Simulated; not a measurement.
# Optical spectrum of GaSe (model structure), level by level, part 2 of 2

Settings are changed, step by step, from a base run on GaSe (model structure). The structure is a model built here, which may or may not match a known phase.

DFT, PBE, plane-wave PAW, default files, scalar-relativistic, independent-particle optical response without local fields.

So far. Step 6 (Uniaxial strain, x -4.0 %): The static polarisability goes from 3.38 to 3.19 Å, the least direct gap goes from 2.08 to 2.07 eV, the onset goes from 2.08 to 2.07 eV and the strongest peak, at 3.19 eV before, now lies at 5.33 eV, at 1.7 times the base run's time.

## 8. Line width, 0.2 eV

Only the lines' width or shape changes, not the transitions.

This step: DFT, PBE, plane-wave PAW, default files, scalar-relativistic, independent-particle optical response without local fields.

The input, input.yaml:

```yaml
crystal:
  lattice:
    - [5.3415415855, 0.1565804923, 0.0]
    - [-4.0767426293, 3.4549607081, 0.0]
    - [0.0, 0.0, 18.22]
  atoms:
    - { symbol: Se, position: [0.5956445942, 0.4043554058, 0.4116564578] }
    - { symbol: Se, position: [0.1709925558, 0.8290074442, 0.5883435422] }
    - { symbol: Ga, position: [0.003112885, -0.003112885, 0.4838482129] }
    - { symbol: Ga, position: [0.763524265, 0.236475735, 0.5161517871] }
kpoints:
  mp_grid: { grid: [8, 8, 1] }
scf:
  occupations: { method: fixed }
hamiltonian:
  xc: pbe
  pseudopotentials: { kind: paw }
output:
  optics:
    e_range: [0, 12]
    de: 0.05
    sigma: 0.2
    nscf_kmesh: { grid: [14, 14, 1] }
    bands: { spectra_wanted_up_to: 12 }
```

Started as:

```bash
dft run input.yaml --threads 4 --pin off --max-ram 8192MiB --backend cpu --events-out ev --progress --plain --runs-dir out
```

It took 80 s on 4 threads of Intel Xeon Platinum 8488C (Sapphire Rapids), shared host; peak memory 2.3 GiB; 5.2 min of CPU time.

This step gave:

- static polarisability along x: 3.380 Å
- onset (0.5 % absorbance, or the direct gap if higher): 2.076 eV
- strongest absorbance peak: 5.167 eV
- peak absorbance: 14.10 %
- least direct gap on the mesh: 2.076 eV
- bands summed: 79
- spectra valid up to: 17.51 eV
- program's estimate of the k-sum error in Im epsilon: 0.07 %
- electrons in the f-sum: 18.95

The absorbance of the free sheet, E ∥ x has structure finer than the step of the table below, so its rows give means over 0.25 eV, whole bins alone (the curve runs from 0 to 12 eV). Peaks (eV: height): base run 3.200: 16.1, 4.200: 12.8, 5.150: 16.0, 6.350: 12.5, 7.500: 10.2, 8.900: 8.70, 11.100: 7.00; line width, 0.2 eV 3.200: 12.7, 4.200: 11.1, 5.150: 14.1, 6.350: 12.2, 8.850: 8.00.

The runs together, line E ∥ x. Table of absorbance of the free sheet, E ∥ x by photon energy; means over each step:

```
photon energy (eV)  base run (%)  line width, 0.2 eV (%)
              1.50             0                  4.1e-4
              1.75       0.00146                  0.0677
              2.00         0.851                    1.06
              2.25          3.22                    2.90
              2.50          3.56                    3.61
              2.75          4.24                    4.52
              3.00          7.99                    8.56
              3.25          13.4                    12.1
              3.50          8.30                    8.90
              3.75          7.29                    7.72
              4.00          9.51                    9.55
              4.25          11.4                    10.6
              4.50          7.54                    8.38
              4.75          9.81                    9.92
              5.00          13.1                    13.0
              5.25          14.1                    13.6
              5.50          11.3                    11.5
              5.75          10.0                    10.4
              6.00          11.5                    11.3
              6.25          12.2                    12.1
              6.50          11.9                    11.7
              6.75          9.63                    9.79
              7.00          8.20                    8.36
              7.25          8.21                    8.45
              7.50          9.82                    9.34
              7.75          8.04                    8.11
              8.00          6.14                    6.24
              8.25          5.13                    5.39
              8.50          6.30                    6.37
              8.75          7.90                    7.75
              9.00          7.62                    7.34
              9.25          5.46                    5.67
              9.50          4.87                    4.90
              9.75          4.57                    4.67
             10.00          4.97                    4.90
             10.25          4.77                    4.79
             10.50          4.74                    4.74
             10.75          4.95                    5.07
             11.00          6.15                    5.92
             11.25          5.33                    5.23
             11.50          3.41                    3.60
             11.75          3.09                    3.14
```

The static polarisability stays at 3.38 Å, the least direct gap stays at 2.08 eV, the onset stays at 2.08 eV and the strongest peak, at 3.19 eV before, now lies at 5.17 eV (another peak of like height takes the lead), at about the same cost.

## 9. Cost and result

Missteps, static runs and runs along another axis are left out of this table.

Times are for 4 threads of Intel Xeon Platinum 8488C (Sapphire Rapids), shared host. The series side by side:

```
no.                        run  strongest absorbance peak (eV)  static polarisability along x (Å)  onset (0.5 % absorbance, or the direct gap if higher) (eV)     time  memory (GiB)
  1                   spectrum                           3.188                              3.376                                                       2.076     76 s           2.3
  2        settings drawn wide                           3.188                              3.376                                                       2.076     82 s           2.4
  3  uniaxial strain, x -4.0 %                           5.333                              3.187                                                       2.067  2.1 min           3.3
  4        spin-orbit coupling                           3.176                              3.388                                                       2.052   14 min           7.1
  5         line width, 0.2 eV                           5.167                              3.380                                                       2.076     80 s           2.3
```

## 10. Results

| Item | Value |
| --- | --- |
| static polarisability along x | 3.38 Å |
| onset (0.5 % absorbance, or the direct gap if higher) | 2.08 eV |
| strongest absorbance peak | 3.19 eV |
| peak absorbance | 16.2 % |

In words: The static polarisability, missteps apart, moves most in “uniaxial strain, x -4.0 %” (-6 %). It changes by under 1 % in “spin-orbit coupling”, “line width, 0.2 eV” and “settings drawn wide”. Lines 0.1 eV wide carry a tail of absorption under the direct gap, past the threshold already at 2.00 eV. Excitons and phonon-assisted transitions are missing, and so are local fields; PBE gaps are as a rule too small, which pulls the onset down and the polarisability up. In the base run ε includes the program's bounded estimate of what the bands above those summed add. In the base run the cell is 18.2 Å high, and the in-plane polarisability is (ε − 1) times that height over 4π; a run in another cell uses its own height.

[Logs are printed without paths, hosts, clocks, repeated set-up lines and the standing remarks that a program may print on its own settings, such as how far it seeks lower states.]

[Hosts, paths, dates, database ids (printed as entryN), source tags and the programs' standing remarks are cut or masked in the printed files.]
